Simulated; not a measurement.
**Magnetic state of GdSi3Ir from several starts**

A self-consistent run ends on one state, which hangs on the start. Several orders of GdSi3Ir are therefore started and their energies compared.

Program: an electronic-structure code. Level of theory: LDA with U = 3.6 eV on Gd f; plane-wave spin-polarised DFT, collinear, default PAW files, self-consistent single point. Results are calculated unless marked as measured.

In doubt: couplings from runs with rigid moments are approximate, which bears on exchange couplings and what follows from them.

**1. The structure**

Symmetry: I4mm, No. 107, tetragonal system. The conventional cell has a = 4.212 Å, b = 4.212 Å, c = 9.827 Å, α = 90.00°, β = 90.00°, γ = 90.00°. Nearest to Gd lie 12 Si at 3.09 to 3.35 Å and 5 Ir at 3.34 to 3.40 Å. Si has 1 Ir at 2.35 Å and 4 Si at 2.57 Å and 4 Gd at 3.09 Å nearest. Nearest to Si lie 2 Ir at 2.37 Å and 6 Si at 2.57 to 2.98 Å and 4 Gd at 3.12 to 3.35 Å. Ir has 5 Si at 2.35 to 2.37 Å and 5 Gd at 3.34 to 3.40 Å nearest. Farther neighbours are not listed.

**2. Run 1 (ferro +)**

The density is converged from the given moments; the state reached depends on that start.

All moments start parallel, the simplest order.

Contents of input.yaml:

```yaml
crystal:
  lattice:
    - [-2.105857, 2.105857, 4.913499]
    - [2.105857, -2.105857, 4.913499]
    - [2.105857, 2.105857, -4.913499]
  atoms:
    - { symbol: Gd, position: [0.00066, 0.00066, 0.0], spin: 7.0 }
    - { symbol: Si, position: [0.584823, 0.584823, 0.0] }
    - { symbol: Si, position: [0.234945, 0.734945, 0.5] }
    - { symbol: Si, position: [0.734945, 0.234945, 0.5] }
    - { symbol: Ir, position: [0.346152, 0.346152, 0.0] }
magnetization:
  spin_polarized: true
kpoints:
  mp_grid: { grid: [16, 16, 16] }
hamiltonian:
  xc: lda
  hubbard:
    sites: [{ species: Gd, l: f, u_eff: 3.6 }]
    projectors: ortho-atomic
scf:
  occupations: { method: fermi_dirac, width: 0.15 }
checkpoint:
  write: ground.run
  compress: false
  write_wavefunctions: false
  write_every: 100000
```

Command:

```bash
$ dft run input.yaml --threads 4 --pin off --max-ram 8192MiB --backend cpu --events-out ev --progress --plain --runs-dir out
```

Numbers of over 12 decimals in the logs are rounded to 6 here.

The log of the run:

```text
band count auto-derived: 34 (N_el = 47.0; filled up to band 24; 33 by the electrons, moments and atoms)
Engine: dft, aarch64-unknown-linux-gnu
Pseudopotentials: kind: paw
Pseudopotential: Gd, paw, valence charge 18, recommended cutoff 420 eV (normal), Gd.paw
Pseudopotential: Si, paw, valence charge 4, recommended cutoff 420 eV (normal), Si.paw
Pseudopotential: Ir, paw, valence charge 17, recommended cutoff 420 eV (normal), Ir.paw
Functional definition: SPW92
  exchange = slater_x
  correlation = pw_c
Crystal: 5 atoms, lattice volume = 87.158 Å³
Basis set: ecut = 420 eV, 1669 PW (Γ)
Bands: 34, of which v1, the nominal top of the filled ones, is band 24 counted from 1 (23 counted from 0)
Symmetry: 8 space group operations
Space group: I4mm (ITA 107), of the structure as read, at distance tolerance 4.4e-5 Å
Magnetic group: BNS 107.227 (UNI 887), of the structure as read, at distance tolerance 4.4e-5 Å
k-points: 349 of 4096 (time reversal used)
Non-local potential: Gd, projectors of the file, l = 0: 3, l = 1: 2, l = 2: 2, l = 3: 3
Non-local potential: Si, projectors of the file, l = 0: 2, l = 1: 2, l = 2: 2
Non-local potential: Ir, projectors of the file, l = 0: 3, l = 1: 2, l = 2: 2, l = 3: 1
PAW form: soft (Blöchl's): semilocal exchange-correlation on the pseudo side does not see the compensation charge
PAW frozen core: Gd, regenerated for the run's functional, and the local potential with it (the file was generated under x = pbe(κ = 0.804, μ = 0.219515), c = pbe(β = 0.066725))
PAW frozen core: Si, regenerated for the run's functional, and the local potential with it (the file was generated under x = pbe(κ = 0.804, μ = 0.219515), c = pbe(β = 0.066725))
PAW frozen core: Ir, regenerated for the run's functional, and the local potential with it (the file was generated under x = pbe(κ = 0.804, μ = 0.219515), c = pbe(β = 0.066725))
PAW one-centre angular grid: Gd, 590 points (default); XC on 64 Gauss nodes
PAW one-centre angular grid: Si, 110 points (default); XC on 64 Gauss nodes
PAW one-centre angular grid: Ir, 590 points (default); XC on 64 Gauss nodes
Initial density: superposition of atomic densities (chi_scale 0.1, normalization cell, long waves kept (reshape's long-wave potential 0.00 eV rms))
Starting moments: Σ|m| = 7 μB on 1 of 5 sites
Initial wavefunctions: pseudopotential atomic-orbital guess
Functional: x = slater, c = lda
SCF iter   1: F=—  HF=-22622.156052 eV  |F-HF|=—  |Δ(HF+E_count)|=         —  Δρ=4.78e-2 (↑4.78e-2 ↓4.33e-2)  dr2=1.34e1  dr2_m=9.05e-2  M=6.839 μB ∫|m|=7.005 μB  β_m=0.30  ethr=3.10e-3  ⟨swp⟩=6.0  Hψ=99288  notcnv=0
Mixer restart at iter 1: flushing history
preconditioner: auto → Kerker (q_TF=auto, 2.461 Å⁻¹)  [metal: Δε(μ)=0.001 eV  Ē_g=9.969 eV  σ=0.150 eV  W_gap=0.00  n_scr=22 (ndim 8)  ℏωp=24.2 eV  f_vac=0.000  D(μ)=2.94/eV (n_scr^D=30)]
spin=Collinear: Kerker preconditioning applied to the charge; magnetization (m = ρ↑ − ρ↓) channel mixes plain (no charge-response kernel on spin).
SCF iter   2: F=—  HF=-22620.317412 eV  |F-HF|=—  |Δ(HF+E_count)|=    1.84e0  Δρ=2.03e-2 (↑2.03e-2 ↓1.99e-2)  dr2=1.94e0  dr2_m=7.00e-2  M=6.843 μB ∫|m|=7.009 μB  β_m=0.38  ethr=3.10e-3  ⟨swp⟩=3.2  Hψ=56732  notcnv=0
SCF iter   3: F=—  HF=-22620.066560 eV  |F-HF|=—  |Δ(HF+E_count)|=   2.51e-1  Δρ=1.24e-2 (↑9.20e-3 ↓1.24e-2)  dr2=3.29e-1  dr2_m=4.40e-2  M=6.875 μB ∫|m|=7.043 μB  β_m=0.69  ethr=3.10e-3  ⟨swp⟩=2.1  Hψ=35878  notcnv=0
SCF iter   4: F=—  HF=-22620.260282 eV  |F-HF|=—  |Δ(HF+E_count)|=   1.94e-1  Δρ=8.22e-3 (↑3.27e-3 ↓8.22e-3)  dr2=1.44e-1  dr2_m=5.38e-3  M=6.982 μB ∫|m|=7.158 μB  β_m=0.69  ethr=6.99e-4  ⟨swp⟩=2.1  Hψ=47416  notcnv=0
SCF iter   5: F=—  HF=-22620.309126 eV  |F-HF|=—  |Δ(HF+E_count)|=   4.88e-2  Δρ=3.28e-3 (↑1.55e-3 ↓3.28e-3)  dr2=2.37e-2  dr2_m=2.82e-3  M=7.005 μB ∫|m|=7.189 μB  β_m=0.84  ethr=3.06e-4  ⟨swp⟩=2.2  Hψ=47806  notcnv=0
SCF iter   6: F=—  HF=-22620.301423 eV  |F-HF|=—  |Δ(HF+E_count)|=   7.70e-3  Δρ=1.15e-3 (↑5.00e-4 ↓1.15e-3)  dr2=2.08e-3  dr2_m=2.25e-4  M=7.028 μB ∫|m|=7.218 μB  β_m=0.85  ethr=5.04e-5  ⟨swp⟩=2.0  Hψ=42409  notcnv=0
SCF iter   7: F=—  HF=-22620.304703 eV  |F-HF|=—  |Δ(HF+E_count)|=   3.28e-3  Δρ=1.40e-4 (↑1.13e-4 ↓1.40e-4)  dr2=7.45e-5  dr2_m=1.07e-6  M=7.022 μB ∫|m|=7.210 μB  β_m=0.93  ethr=4.43e-6  ⟨swp⟩=2.0  Hψ=40343  notcnv=0
SCF iter   8: F=—  HF=-22620.304706 eV  |F-HF|=—  |Δ(HF+E_count)|=   2.42e-6  Δρ=3.80e-5 (↑3.80e-5 ↓3.67e-5)  dr2=5.74e-6  dr2_m=3.44e-8  M=7.021 μB ∫|m|=7.210 μB  β_m=0.96  ethr=1.58e-7  ⟨swp⟩=2.0  Hψ=37803  notcnv=0
SCF iter   9: F=—  HF=-22620.304704 eV  |F-HF|=—  |Δ(HF+E_count)|=   1.33e-6  Δρ=1.39e-5 (↑1.06e-5 ↓1.39e-5)  dr2=1.04e-6  dr2_m=1.01e-8  M=7.021 μB ∫|m|=7.210 μB  β_m=0.98  ethr=1.22e-8  ⟨swp⟩=2.1  Hψ=36856  notcnv=0
SCF iter  10: F=—  HF=-22620.304704 eV  |F-HF|=—  |Δ(HF+E_count)|=   2.26e-7  Δρ=3.70e-6 (↑1.47e-6 ↓3.70e-6)  dr2=2.33e-8  dr2_m=2.63e-9  M=7.021 μB ∫|m|=7.210 μB  β_m=0.99  ethr=2.22e-9  ⟨swp⟩=2.0  Hψ=36827  notcnv=0
SCF iter  11: F=-22620.304704 eV  HF=-22620.304704 eV  |F-HF|=5.68e-10  |Δ(HF+E_count)|=   1.93e-8  Δρ=5.75e-7 (↑4.16e-7 ↓5.75e-7)  dr2=1.29e-9  dr2_m=1.68e-11  M=7.021 μB ∫|m|=7.210 μB  ethr=4.96e-11  ⟨swp⟩=1.5  Hψ=65163  notcnv=0
SCF 1 converged in 11 iterations: F = -22620.304704 eV  dr2 = 1.29e-9
  greatest PAW one-centre occupation: 1.000 electrons in one spin orbital (limit 2), on the Ir atom at site 4 (counted from 0), in its partial waves of l = 0
SCF converged after 11 iterations
Magnetization: 7.0209 μB (27.0104 up, 19.9896 down)
Absolute magnetization: 7.2107 μB (∫|ρ↑−ρ↓|, with the PAW one-centre terms)
Spin contamination: 0.1133 ħ² per cell (⟨S²⟩ above its minimum at these occupations)
Per-site moments (μB) at R_I (Å): [(7.026273, 1.274973), (-0.010639, 0.967486), (-0.013638, 0.978670), (-0.013638, 0.978670), (-0.019548, 0.967486)]
Free energy (F): -22620.304704 eV
Harris-Foulkes:  -22620.304704 eV  (|F-HF|=5.68e-10)
Internal energy: -22620.190029 eV  (E = F + TS)
E sigma→0 (E₀):  -22620.247366 eV
Entropy (-TS):   -0.114675 eV (-22.935 meV/atom)
Fermi energy:    13.859532 eV
--- Per-component energies (eV) ---
  E_band       = -210.361733
  E_kinetic    = 1155.389867
  E_local      = -4230.995978  (includes V_loc(G=0)·N_el)
  E_nonlocal   = 451.623792
  E_hartree    = 1740.236013
  E_xc         = -667.239227
  E_vxc        = -700.364471  (∫ρ·V_xc dr)
  E_hubbard    = 0.143736  (on-site DFT+U / exact-exchange correction)
  E_vhub       = -12.430817  (the Hubbard potential's part of the band-sum identity)
  E_paw        = -16655.948510  (= ΣΔE_a)
  E_vpaw       = -354.055454  (= ΣTr[D̂ρ^β])
  E_aug_tail   = 0.000074  (compensation charges beyond the density's cutoff)
  E_ewald      = -4415.343424
  E_core_change = 1.943627  (= ΣΔE_core)
  E_smearing   = -0.114675  (= −TS)
  E_closure    = 0.000000  (closes the sum)
  Σ components = -22620.304704   (vs F -22620.304704, Δ=0.00e0)
Occupation matrices written to <dir>
```

Elapsed: 69 s, on 4 threads of Arm Neoverse V2, shared host; peak memory 1.9 GiB; 4.5 min of CPU time.

Site moment by atom:

```csv
atom,site moment (μB)
Gd1,7.03
Si2,-0.01
Si3,-0.01
Si4,-0.01
Ir5,-0.02
```

The run ends ferromagnetic, with moments up to 7.03 μB.

**3. Order 2, typed as antiferro q=(0,0,1/2) +−**

Wavevectors q are in fractions of the reciprocal vectors of the first cell as typed.

Opposed moments come next; the k mesh has the same density, so that energies compare.

The cell is doubled to 10 atoms to hold this order.

input.yaml, the sections that differ from step 2:

```yaml
crystal:
  lattice:
    - [-2.105857, 2.105857, 4.913499]
    - [2.105857, -2.105857, 4.913499]
    - [4.211714, 4.211714, -9.826998]
  atoms:
    - { symbol: Gd, position: [0.00066, 0.00066, 0.0], spin: 7.0 }
    - { symbol: Gd, position: [0.00066, 0.00066, 0.5], spin: -7.0 }
    - { symbol: Si, position: [0.584823, 0.584823, 0.0] }
    - { symbol: Si, position: [0.584823, 0.584823, 0.5] }
    - { symbol: Si, position: [0.234945, 0.734945, 0.25] }
    - { symbol: Si, position: [0.234945, 0.734945, 0.75] }
    - { symbol: Si, position: [0.734945, 0.234945, 0.25] }
    - { symbol: Si, position: [0.734945, 0.234945, 0.75] }
    - { symbol: Ir, position: [0.346152, 0.346152, 0.0] }
    - { symbol: Ir, position: [0.346152, 0.346152, 0.5] }
kpoints:
  mp_grid: { grid: [16, 16, 8] }
# magnetization, hamiltonian, scf, checkpoint: as in step 2
```

The log of the run:

```text
[...]
Crystal: 10 atoms, lattice volume = 174.317 Å³
Basis set: ecut = 420 eV, 3391 PW (Γ)
Bands: 66, of which v1, the nominal top of the filled ones, is band 47 counted from 1 (46 counted from 0)
Symmetry: 4 space group operations
[...]
k-points: 333 of 2048 (time reversal used)
[...]
Starting moments: Σ|m| = 14 μB on 2 of 10 sites
Starting magnetic order: antiferromagnet; a translation exchanges its spin sublattices: spin-degenerate at every k-point
[...]
SCF iter   1: F=—  HF=-45244.327010 eV  |F-HF|=—  |Δ(HF+E_count)|=         —  Δρ=4.56e-2 (↑4.56e-2 ↓4.56e-2)  dr2=2.66e1  dr2_m=1.79e-1  M=0.000 μB ∫|m|=13.991 μB  β_m=0.30  ethr=3.10e-3  ⟨swp⟩=7.0  Hψ=89585  notcnv=0
[...]
SCF iter  11: F=-45240.611226 eV  HF=-45240.611226 eV  |F-HF|=1.11e-9  |Δ(HF+E_count)|=   4.09e-8  Δρ=5.36e-7 (↑5.36e-7 ↓5.36e-7)  dr2=2.60e-9  dr2_m=7.28e-11  M=0.000 μB ∫|m|=14.373 μB  ethr=4.41e-11  ⟨swp⟩=1.5  Hψ=60803  notcnv=0
SCF 1 converged in 11 iterations: F = -45240.611226 eV  dr2 = 2.60e-9
[...]
SCF converged after 11 iterations
Magnetization: 0.0000 μB (47.0000 up, 47.0000 down)
Absolute magnetization: 14.3749 μB (∫|ρ↑−ρ↓|, with the PAW one-centre terms)
[...]
Per-site moments (μB) at R_I (Å): [(7.032546, 1.274973), (-7.032546, 1.274973), (-1.8550823841089217e-5, 0.967486), (1.8550823840717237e-5, 0.967486), (-2.2125122001717505e-17, 0.978670), (-2.86279942395741e-16, 0.978670), (-3.1830638923955317e-18, 0.978670), (-1.2725896256731608e-16, 0.978670), (-0.00426183, 0.967486), (0.00426183, 0.967486)]
Free energy (F): -45240.611226 eV
[...]
Internal energy: -45240.382964 eV  (E = F + TS)
E sigma→0 (E₀):  -45240.497095 eV
Entropy (-TS):   -0.228262 eV (-22.826 meV/atom)
Fermi energy:    13.863752 eV
[...]
Occupation matrices written to <dir>
```

Run time: 2.3 min. Hardware: 4 threads; peak memory 5.2 GiB.

Site moment by atom:

```csv
atom,site moment (μB)
Gd1,7.03
Gd2,-7.03
Si3,0.00
Si4,0.00
Si5,0.00
Si6,0.00
Si7,0.00
Si8,0.00
Ir9,0.00
Ir10,0.00
```

The run ends antiferromagnetic, with moments up to 7.03 μB, 0.182 meV an atom below the first run in free energy.

**4. Order 3, typed as antiferro q=(0,1/2,0) +−**

The cell is doubled to 10 atoms to hold this order.

This run holds the same structure in another cell (b 5.746 → 11.491 Å, c 11.491 → 5.746 Å).

input.yaml, the sections that differ from step 3:

```yaml
crystal:
  lattice:
    - [-2.105857, 2.105857, 4.913499]
    - [4.211714, -4.211714, 9.826998]
    - [2.105857, 2.105857, -4.913499]
  atoms:
    - { symbol: Gd, position: [0.00066, 0.00033, 0.0], spin: 7.0 }
    - { symbol: Gd, position: [0.00066, 0.50033, 0.0], spin: -7.0 }
    - { symbol: Si, position: [0.584823, 0.2924115, 0.0] }
    - { symbol: Si, position: [0.584823, 0.7924115, 0.0] }
    - { symbol: Si, position: [0.234945, 0.3674725, 0.5] }
    - { symbol: Si, position: [0.234945, 0.8674725, 0.5] }
    - { symbol: Si, position: [0.734945, 0.1174725, 0.5] }
    - { symbol: Si, position: [0.734945, 0.6174725, 0.5] }
    - { symbol: Ir, position: [0.346152, 0.173076, 0.0] }
    - { symbol: Ir, position: [0.346152, 0.673076, 0.0] }
kpoints:
  mp_grid: { grid: [16, 8, 16] }
# magnetization, hamiltonian, scf, checkpoint: as in step 3
```

The log of the run:

```text
band count auto-derived: 66 (N_el = 94.0; filled up to band 47; 65 by the electrons, moments and atoms)
[... 8 set-up lines as in the run before ...]
Crystal: 10 atoms, lattice volume = 174.317 Å³
[...]
SCF iter   8: F=—  HF=-45240.613195 eV  |F-HF|=—  |Δ(HF+E_count)|=   7.61e-5  Δρ=1.16e-4 (↑1.16e-4 ↓1.16e-4)  dr2=1.09e-4  dr2_m=8.91e-7  M=0.000 μB ∫|m|=14.402 μB  β_m=0.92  ethr=8.85e-7  ⟨swp⟩=4.7  Hψ=91739  notcnv=0  defer=1
SCF iter   9: F=—  HF=-45240.613199 eV  |F-HF|=—  |Δ(HF+E_count)|=   3.48e-6  Δρ=2.73e-5 (↑2.73e-5 ↓2.73e-5)  dr2=9.54e-6  dr2_m=1.41e-8  M=0.000 μB ∫|m|=14.401 μB  β_m=0.96  ethr=1.16e-7  ⟨swp⟩=4.4  Hψ=78235  notcnv=0
SCF iter  10: F=—  HF=-45240.613198 eV  |F-HF|=—  |Δ(HF+E_count)|=   7.53e-7  Δρ=5.46e-6 (↑5.46e-6 ↓5.46e-6)  dr2=2.00e-7  dr2_m=4.82e-9  M=0.000 μB ∫|m|=14.401 μB  β_m=0.98  ethr=1.02e-8  ⟨swp⟩=4.7  Hψ=77506  notcnv=0
```

The job ended after 5 min (4 threads; peak memory 6.9 GiB).

Residual by cycle:

cycle, log10 residual and a bar from the least value:
```
        1        1.4 ##############################
        2        0.7 ###########################
        3       -0.2 ########################
        4       -0.9 #####################
        5       -1.3 ####################
        6       -2.0 ##################
        7       -3.1 #############
        8       -4.0 ##########
        9       -5.0 ######
       10       -6.7
```

The run was cut off at its time limit.

After 10 cycles the residual stands at 2.0e-7.

**5. Order 4, typed as antiferro q=(1/2,1/2,1/2) +−**

A self-consistent run from these starting moments shows which magnetic state they lead to.

This order needs a doubled cell of 10 atoms.

This run holds the same structure in another cell (a 5.746 → 11.491 Å, b 5.746 → 9.827 Å, c 11.491 → 4.212 Å, α 137.0 → 90.0°, β 137.0 → 68.5°, γ 62.4 → 31.2°).

input.yaml, the sections that differ from step 4:

```yaml
crystal:
  lattice:
    - [-4.211714, 4.211714, 9.826998]
    - [0.0, 0.0, 9.826998]
    - [0.0, 4.211714, 0.0]
  atoms:
    - { symbol: Gd, position: [0.0, 0.00066, 0.0], spin: 7.0 }
    - { symbol: Gd, position: [0.5, 0.00066, 0.0], spin: -7.0 }
    - { symbol: Si, position: [0.0, 0.584823, 0.0] }
    - { symbol: Si, position: [0.5, 0.584823, 0.0] }
    - { symbol: Si, position: [0.5, 0.734945, 0.5] }
    - { symbol: Si, position: [0.0, 0.734945, 0.5] }
    - { symbol: Si, position: [0.0, 0.234945, 0.5] }
    - { symbol: Si, position: [0.5, 0.234945, 0.5] }
    - { symbol: Ir, position: [0.0, 0.346152, 0.0] }
    - { symbol: Ir, position: [0.5, 0.346152, 0.0] }
kpoints:
  mp_grid: { grid: [8, 16, 16] }
# magnetization, hamiltonian, scf, checkpoint: as in step 4
```

The log of the run:

```text
[...]
Free energy (F): -45240.617170 eV
[...]
Internal energy: -45240.389615 eV  (E = F + TS)
E sigma→0 (E₀):  -45240.503393 eV
Entropy (-TS):   -0.227556 eV (-22.756 meV/atom)
Fermi energy:    13.860203 eV
[...]
Occupation matrices written to <dir>
[key lines of the parts left out:]
SCF converged after 11 iterations
Magnetization: 0.0000 μB (47.0000 up, 47.0000 down)
```

Run time: 97 s. Hardware: 4 threads; peak memory 3.4 GiB.

The run ends antiferromagnetic, with moments up to 7.04 μB, 0.776 meV an atom below the first run in free energy.

**6. The states side by side**

Lowest of the starts tried; no proof of the ground state. Ranking, by row:

```csv
typed order,final state,order kept,energy over the lowest (meV an atom),energy (meV a magnetic atom),largest moment (μB),net moment (μB a cell),atoms
"antiferro q=(1/2,1/2,1/2) +-",antiferromagnetic,yes,0,0,7.04,0,10
"antiferro q=(0,0,1/2) +-",antiferromagnetic,yes,0.594,2.972,7.033,0,10
ferro +,ferromagnetic,yes,0.776,3.881,7.026,7.021,5
```

**7. Do the couplings give these energies?**

Couplings from a run on the lowest state (rigid moments), the nearest shells, then any above a tenth of the largest J:

```csv
pair,distance (Å),mean J (meV),range within the shell (meV)
Gd–Gd,4.21,0.128,0
Gd–Gd,5.75,-0.0967,0
Gd–Gd,5.96,-0.103,0
Gd–Gd,8.28,-0.0620,0
Gd–Gd,8.42,0.00794,0
Gd–Gd,9.42,-0.00787,0
Gd–Gd,9.83,0.0433,0
Gd–Gd,10.20,-0.0204,0
```

With E = −Σ J e·e over ordered pairs, summed pair by pair out to 11.81 Å, the orders cost (meV a magnetic atom):

```csv
typed order,self-consistent,from the couplings
"antiferro q=(1/2,1/2,1/2) +-",0.0,0.0
"antiferro q=(0,0,1/2) +-",3.0,3.0
ferro +,3.9,4.1
```

**8. Results**

```
lowest state found                : antiferromagnetic (typed antiferro q=(1/2,1/2,1/2) +−)
largest site moment in that state : 7.04 μB
net moment a cell in that state   : 0 μB
next state                        : antiferromagnetic, 2.97 meV a magnetic atom higher
```

In words: Of the runs that finished, the antiferromagnetic state from the start «antiferro q=(1/2,1/2,1/2) +−» lies lowest, with moments up to 7.04 μB, 3.0 meV a magnetic atom below the next, another antiferromagnetic state. The moments on Gd change by no more than 1 % between the orders, so they keep their size. The couplings rank the orders as the self-consistent runs do; the largest miss is 0.226 meV, on an order at 3.88 meV. Not in the ranking, since the run did not finish: «antiferro q=(0,1/2,0) +−».

What this leaves open: Only free energies at a smearing of 0.15 eV are compared; with states at the Fermi level the differences shift at zero width. Only 3 distinct end states were reached, which is no proof of the ground state: further patterns and wavevectors are not in the ranking. The cell is a computed entry of a database, at its computed volume; whether it is the phase that this substance takes at low temperature was not checked, so the results belong to this structure alone. The 4f shell is half filled, so it carries no orbital moment to first order.

[Logs and program files are shortened in this print: banners, set-up blocks, solver, clock and traceback lines can be left out without a mark of their own.]

[Logs are printed without paths, hosts, clocks, repeated set-up lines and the standing remarks that a program may print on its own settings, such as how far it seeks lower states.]

[Hosts, paths, dates, database ids (printed as entryN), source tags and the programs' standing remarks are cut or masked in the printed files.]

[Where a cell is said to come from a database of computed structures, the database is the Materials Project.]
